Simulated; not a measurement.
# O_i (8-fold void) (0) in a 72-atom cell of SiO2 (P3_221), part 2 of 3

Wanted: the geometry of O_i (8-fold void) at charge 0 in SiO2 (P3_221), and the states that it brings. We take a cell of 72 host atoms with 1 O put in.

Plane-wave PAW DFT, PBEsol; relaxation and single points of a defect supercell.

So far. Step 2 (Geometry, PBEsol): After 80 cycles the residual stands at 0.18, against 1.7 at cycle 41 and a least value of 0.030. The cap of 80 cycles in the input ended the loop.

### 3. Relaxing the atoms

Level of this step: plane-wave PAW DFT, PBEsol; relaxation of all atoms of a defect supercell.

Random displacements of about 0.05 Å break the site symmetry at the start, so that the relaxation can reach a distorted minimum if there is one. Forces are taken at one point at (¼, ¼, ¼).

Run again with a Fermi–Dirac width of 0.01 eV in place of fixed occupations.

q0.relax_smeared/input.yaml

```yaml
crystal:
  lattice:
    - [4.94798667, 0.0, 0.0]
    - [-2.47399333, 4.28508215, 0.0]
    - [0.0, 0.0, 5.44123921]
  atoms:
    - { symbol: Si, position: [0.0, 0.47037431, 0.33333333] }
    - { symbol: Si, position: [0.52962569, 0.52962569, 0.0] }
    - { symbol: Si, position: [0.47037431, 0.0, 0.66666667] }
    - { symbol: O, position: [0.1456078, 0.73306497, 0.54780649] }
    - { symbol: O, position: [0.58745717, 0.8543922, 0.88113982] }
    - { symbol: O, position: [0.26693503, 0.41254283, 0.21447315] }
    - { symbol: O, position: [0.41254283, 0.26693503, 0.78552685] }
    - { symbol: O, position: [0.8543922, 0.58745717, 0.11886018] }
    - { symbol: O, position: [0.73306497, 0.1456078, 0.45219351] }
  supercell: [2, 2, 2]
  defects:
    - { interstitial: { symbol: O, position: [1.0, 0.173757, 0.416667] } }
basis:
  ecutwfc: 420
  xc_grid: 2
hamiltonian:
  xc: pbesol
kpoints:
  mp_grid: { grid: [1, 1, 1], shift: [0.25, 0.25, 0.25] }
scf:
  occupations: { method: fermi_dirac, width: 0.01 }
  max_iter: 80
output:
  forces: true
  charged_corrections: { epsilon: [2.49, 2.49, 2.52], static_epsilon: [4.62, 4.62, 4.85] }
relax:
  f_tol: 0.02
  max_steps: 80
  random_displacement: { amplitude: 0.05, seed: 795 }
checkpoint:
  write: "../q0.relax_smeared.run"
  compress: false
  write_wavefunctions: true
  write_every: 100000
```

On the command line:

```bash
> dft run input.yaml --threads 8 --pin off --max-ram 22609MiB --backend cpu --events-out ev --progress --plain --runs-dir out
```

Numbers of over 12 decimals in the logs are rounded to 6 here.

The log of the run:

```text
[...]
Crystal: 73 atoms, lattice volume = 922.944 Å³
Basis set: ecut = 420 eV, 18049 PW (Γ), exchange–correlation on 144×144×150 points (8 copies of the dense FFT grid, shifted against one another)
Bands: 268, of which v1, the nominal top of the filled ones, is band 195 counted from 1 (194 counted from 0)
Symmetry: 1 space group operations
k-points: 1
[...]
SCF iter   1: F=—  HF=-42469.680378 eV  |F-HF|=—  |Δ(HF+E_count)|=         —  Δρ=2.26e-2  dr2=2.35e0  ethr=1.77e-3  ⟨swp⟩=6.0  Hψ=1196  notcnv=0  defer=30
[...]
SCF iter  20: F=-42469.260054 eV  HF=-42469.260058 eV  |F-HF|=3.12e-6  |Δ(HF+E_count)|=   8.50e-8  Δρ=4.84e-5  dr2=6.47e-6  ethr=2.56e-9  ⟨swp⟩=2.0  Hψ=610  notcnv=0
SCF 1 converged in 20 iterations: F = -42469.260054 eV  dr2 = 6.47e-6
[...]
relax step   1: F+E_penalty+E_count = -42469.26005445 eV  Δ(F+E_penalty+E_count) = +0.000e0 eV  max|allowed force component| = 3.263e0 eV/Å  Δτ_max = 0.0000 Å  (20 SCF iters, dr2 threshold 1.00e-5 eV, accepted)
[... the SCF cycles and remarks between the steps are left out from here to the last step ...]
relax step   2: F+E_penalty+E_count = -42470.98517299 eV  Δ(F+E_penalty+E_count) = -1.725e0 eV  max|allowed force component| = 2.159e0 eV/Å  Δτ_max = 0.1319 Å  (17 SCF iters, dr2 threshold 1.00e-4 eV, accepted)
relax step   3: F+E_penalty+E_count = -42472.21637736 eV  Δ(F+E_penalty+E_count) = -1.231e0 eV  max|allowed force component| = 9.489e-1 eV/Å  Δτ_max = 0.1948 Å  (13 SCF iters, dr2 threshold 1.00e-4 eV, accepted)
relax step   4: F+E_penalty+E_count = -42472.51948208 eV  Δ(F+E_penalty+E_count) = -3.031e-1 eV  max|allowed force component| = 9.555e-1 eV/Å  Δτ_max = 0.2000 Å  (18 SCF iters, dr2 threshold 1.00e-4 eV, accepted)
relax step   5: F+E_penalty+E_count = -42473.03012617 eV  Δ(F+E_penalty+E_count) = -5.106e-1 eV  max|allowed force component| = 1.662e0 eV/Å  Δτ_max = 0.1949 Å  (6 SCF iters, dr2 threshold 1.00e-4 eV, accepted)
relax step   6: F+E_penalty+E_count = -42473.45735249 eV  Δ(F+E_penalty+E_count) = -4.272e-1 eV  max|allowed force component| = 8.038e-1 eV/Å  Δτ_max = 0.1928 Å  (6 SCF iters, dr2 threshold 1.00e-4 eV, accepted)
relax step   7: F+E_penalty+E_count = -42473.44132301 eV  Δ(F+E_penalty+E_count) = +1.603e-2 eV  max|allowed force component| = 1.416e0 eV/Å  Δτ_max = 0.1956 Å  (7 SCF iters, dr2 threshold 1.00e-4 eV, rejected (line search))
relax step   8: F+E_penalty+E_count = -42473.61683229 eV  Δ(F+E_penalty+E_count) = -1.595e-1 eV  max|allowed force component| = 7.572e-1 eV/Å  Δτ_max = 0.0978 Å  (9 SCF iters, accepted)
relax step   9: F+E_penalty+E_count = -42473.78574748 eV  Δ(F+E_penalty+E_count) = -1.689e-1 eV  max|allowed force component| = 9.366e-1 eV/Å  Δτ_max = 0.1000 Å  (6 SCF iters, dr2 threshold 1.00e-4 eV, accepted)
relax step  10: F+E_penalty+E_count = -42474.00791106 eV  Δ(F+E_penalty+E_count) = -2.222e-1 eV  max|allowed force component| = 8.246e-1 eV/Å  Δτ_max = 0.1464 Å  (6 SCF iters, dr2 threshold 1.00e-4 eV, accepted)
relax step  11: F+E_penalty+E_count = -42474.09794967 eV  Δ(F+E_penalty+E_count) = -9.004e-2 eV  max|allowed force component| = 1.906e0 eV/Å  Δτ_max = 0.1948 Å  (6 SCF iters, dr2 threshold 1.00e-4 eV, accepted)
relax step  12: F+E_penalty+E_count = -42474.41329846 eV  Δ(F+E_penalty+E_count) = -3.153e-1 eV  max|allowed force component| = 3.559e-1 eV/Å  Δτ_max = 0.2000 Å  (7 SCF iters, dr2 threshold 1.00e-4 eV, accepted)
relax step  13: F+E_penalty+E_count = -42474.59565895 eV  Δ(F+E_penalty+E_count) = -1.824e-1 eV  max|allowed force component| = 6.763e-1 eV/Å  Δτ_max = 0.2000 Å  (8 SCF iters, dr2 threshold 7.92e-6 eV, accepted)
relax step  14: F+E_penalty+E_count = -42474.64650174 eV  Δ(F+E_penalty+E_count) = -5.084e-2 eV  max|allowed force component| = 7.973e-1 eV/Å  Δτ_max = 0.1923 Å  (7 SCF iters, dr2 threshold 2.86e-5 eV, accepted)
relax step  15: F+E_penalty+E_count = -42474.74149322 eV  Δ(F+E_penalty+E_count) = -9.499e-2 eV  max|allowed force component| = 1.687e0 eV/Å  Δτ_max = 0.2000 Å  (7 SCF iters, dr2 threshold 1.00e-4 eV, accepted)
relax step  16: F+E_penalty+E_count = -42474.79812483 eV  Δ(F+E_penalty+E_count) = -5.663e-2 eV  max|allowed force component| = 7.040e-1 eV/Å  Δτ_max = 0.2000 Å  (6 SCF iters, dr2 threshold 1.00e-4 eV, accepted)
relax step  17: F+E_penalty+E_count = -42474.83493952 eV  Δ(F+E_penalty+E_count) = -3.681e-2 eV  max|allowed force component| = 2.347e-1 eV/Å  Δτ_max = 0.2000 Å  (6 SCF iters, dr2 threshold 8.63e-5 eV, accepted)
relax step  18: F+E_penalty+E_count = -42474.84820908 eV  Δ(F+E_penalty+E_count) = -1.327e-2 eV  max|allowed force component| = 6.721e-2 eV/Å  Δτ_max = 0.0977 Å  (6 SCF iters, dr2 threshold 6.12e-6 eV, accepted)
relax step  19: F+E_penalty+E_count = -42474.84967159 eV  Δ(F+E_penalty+E_count) = -1.463e-3 eV  max|allowed force component| = 3.822e-2 eV/Å  Δτ_max = 0.0218 Å  (7 SCF iters, accepted)
SCF iter   1: F=—  HF=-42474.850979 eV  |F-HF|=—  |Δ(HF+E_count)|=         —  Δρ=4.95e-4  dr2=6.91e-4  ethr=1.27e-6  ⟨swp⟩=5.0  Hψ=639  notcnv=0  defer=68
[...]
SCF iter   6: F=-42474.849790 eV  HF=-42474.849790 eV  |F-HF|=8.75e-9  |Δ(HF+E_count)|=   1.15e-8  Δρ=2.00e-6  dr2=3.03e-8  ethr=2.56e-11  ⟨swp⟩=4.0  Hψ=808  notcnv=0
SCF 20 converged in 6 iterations: F = -42474.849790 eV  dr2 = 3.03e-8
relax step  20: F+E_penalty+E_count = -42474.84979005 eV  Δ(F+E_penalty+E_count) = -1.185e-4 eV  max|allowed force component| = 1.731e-2 eV/Å  Δτ_max = 0.0063 Å  (6 SCF iters, accepted)
NSCF: frozen V_eff on 1 k-points
the band table was solved once a step of the walk had ended and its energy, with any forces and stress, was formed, with the checks that follow a solve (1290 applications of the Hamiltonian). They found nothing against the state; [...]
SCF converged after 6 iterations
Free energy (F): -42474.849790 eV
[...]
Internal energy: -42474.849790 eV  (E = F + TS)
E sigma→0 (E₀):  -42474.849790 eV
Fermi energy:    5.700534 eV
[...]
--- Forces (eV/Å), atoms counted from 1 ---
  atom   1  Si     0.00029851     0.00950550     0.01731010
  atom   2  Si    -0.00105333     0.00022920    -0.00012327
  [... 1 atom left out ...]
  atom   4  O      0.00292461    -0.01225651    -0.00328467
  atom   5  O      0.00063857     0.00266081     0.00127111
  [... 1 atom left out ...]
  atom   7  O     -0.00106011     0.00053499    -0.00007948
  [... 3 atoms left out ...]
  atom  11  Si    -0.00205648    -0.00390413    -0.00256756
  [... 3 atoms left out ...]
  atom  15  O      0.00126582     0.00029332    -0.00069852
  [... 23 atoms left out ...]
  atom  39  Si     0.00104371     0.00158167     0.00069291
  [... 5 atoms left out ...]
  atom  45  O     -0.00151051    -0.00357366    -0.00270190
  [... 7 atoms left out ...]
  atom  53  O     -0.00077038    -0.00043674     0.00015146
  [... 5 atoms left out ...]
  atom  59  O      0.00037267     0.00003646     0.00027630
  [... 13 atoms left out ...]
  atom  73  O     -0.00429858     0.00828490    -0.00406517
  max |Σ_I F_I| component: 8.41e-5 eV/Å
--- Band table (eV) ---
[...]
--- Relaxed structure (20 steps of the walk, 19 accepted, 0 SCFs on fresh bases) ---
  F+E_penalty+E_count = -42474.84979005 eV   max|allowed force component| = 1.731e-2 eV/Å
  atoms:
    - { symbol: Si, position: [-0.022041, 0.193664, 0.161366] }
    - { symbol: Si, position: [0.259353, 0.258816, -0.003059] }
    [... 1 atom left out ...]
    - { symbol: O, position: [0.064314, 0.433679, 0.302794] }
    - { symbol: O, position: [0.293758, 0.438969, 0.448603] }
    [... 1 atom left out ...]
    - { symbol: O, position: [0.213743, 0.148621, 0.389136] }
    [... 3 atoms left out ...]
    - { symbol: Si, position: [0.265551, 0.272998, 0.501311] }
    [... 3 atoms left out ...]
    - { symbol: O, position: [0.131475, 0.206458, 0.606515] }
    [... 23 atoms left out ...]
    - { symbol: Si, position: [0.726877, -0.016666, 0.329034] }
    [... 5 atoms left out ...]
    - { symbol: O, position: [0.839169, 0.024996, 0.207374] }
    [... 7 atoms left out ...]
    - { symbol: O, position: [0.918050, 0.283557, 0.559538] }
    [... 5 atoms left out ...]
    - { symbol: O, position: [0.791842, 0.921704, 0.439849] }
    [... 13 atoms left out ...]
    - { symbol: O, position: [0.029418, 0.272846, 0.300384] }
```

The job ended after 5.4 min (8 threads of Arm Neoverse V2, shared host; peak memory 1.6 GiB; 22 min of CPU time).

The steps of the relaxation:

| step | energy less that of the first step (eV) | largest force component (eV/Å) |
| --- | --- | --- |
| 1 | 0.0000 | 3.2625 |
| 2 | -1.7251 | 2.1589 |
| 3 | -2.9563 | 0.9489 |
| 4 | -3.2594 | 0.9555 |
| 5 | -3.7701 | 1.6620 |
| 6 | -4.1973 | 0.8038 |
| 7 | -4.1813 | 1.4165 |
| 8 | -4.3568 | 0.7572 |
| 9 | -4.5257 | 0.9366 |
| 10 | -4.7479 | 0.8246 |
| 11 | -4.8379 | 1.9063 |
| 12 | -5.1532 | 0.3559 |
| 13 | -5.3356 | 0.6763 |
| 14 | -5.3864 | 0.7973 |
| 15 | -5.4814 | 1.6873 |
| 16 | -5.5381 | 0.7040 |
| 17 | -5.5749 | 0.2347 |
| 18 | -5.5882 | 0.0672 |
| 19 | -5.5896 | 0.0382 |
| 20 | -5.5897 | 0.0173 |

Relaxation step 7 was tried and not accepted.

The atoms that moved most (Å, from the sites as typed, ahead of the random displacement, the mean shift of all atoms taken out):

| atom | dx | dy | dz | length |
| --- | --- | --- | --- | --- |
| O73 | -0.200 | 0.843 | -1.267 | 1.535 |
| O4 | -0.417 | 0.570 | 0.313 | 0.772 |
| O25 | 0.274 | 0.430 | -0.015 | 0.510 |
| O45 | -0.035 | -0.416 | -0.205 | 0.465 |
| Si1 | -0.014 | -0.362 | -0.059 | 0.367 |
| O35 | -0.019 | 0.229 | 0.226 | 0.322 |
| O23 | -0.033 | 0.228 | 0.157 | 0.279 |
| Si29 | 0.049 | 0.236 | 0.099 | 0.261 |

The largest force component ends at 0.0173 eV/Å, within the tolerance of 0.02 eV/Å. The energy fell by 5.59 eV, counted from the randomly displaced start.

Neighbours of O73 at the end:

| atom | distance (Å) |
| --- | --- |
| O4 | 1.450 |
| Si1 | 1.662 |
| Si21 | 2.412 |
| O45 | 2.443 |
| O6 | 2.675 |
| O44 | 2.746 |
| O5 | 2.801 |
| O7 | 2.831 |

Among the bonds that opened: Si1–O4 1.62 to 2.59 Å.

Among the atoms that came to bonding distance: Si1–O73 1.66 Å (from 2.79); O4–O73 1.45 Å (from 2.28).

[end of part 2 of 3]

[Logs are printed without paths, hosts, clocks, repeated set-up lines and the standing remarks that a program may print on its own settings, such as how far it seeks lower states.]

[Hosts, paths, dates, database ids (printed as entryN), source tags and the programs' standing remarks are cut or masked in the printed files.]

[A defect's name tells the site on which it was built; relaxed atoms can leave that site.]

[For some hosts the program warned that the k-mesh of the response run may be too coarse for force constants and the static dielectric constant; such warnings are not shown here.]
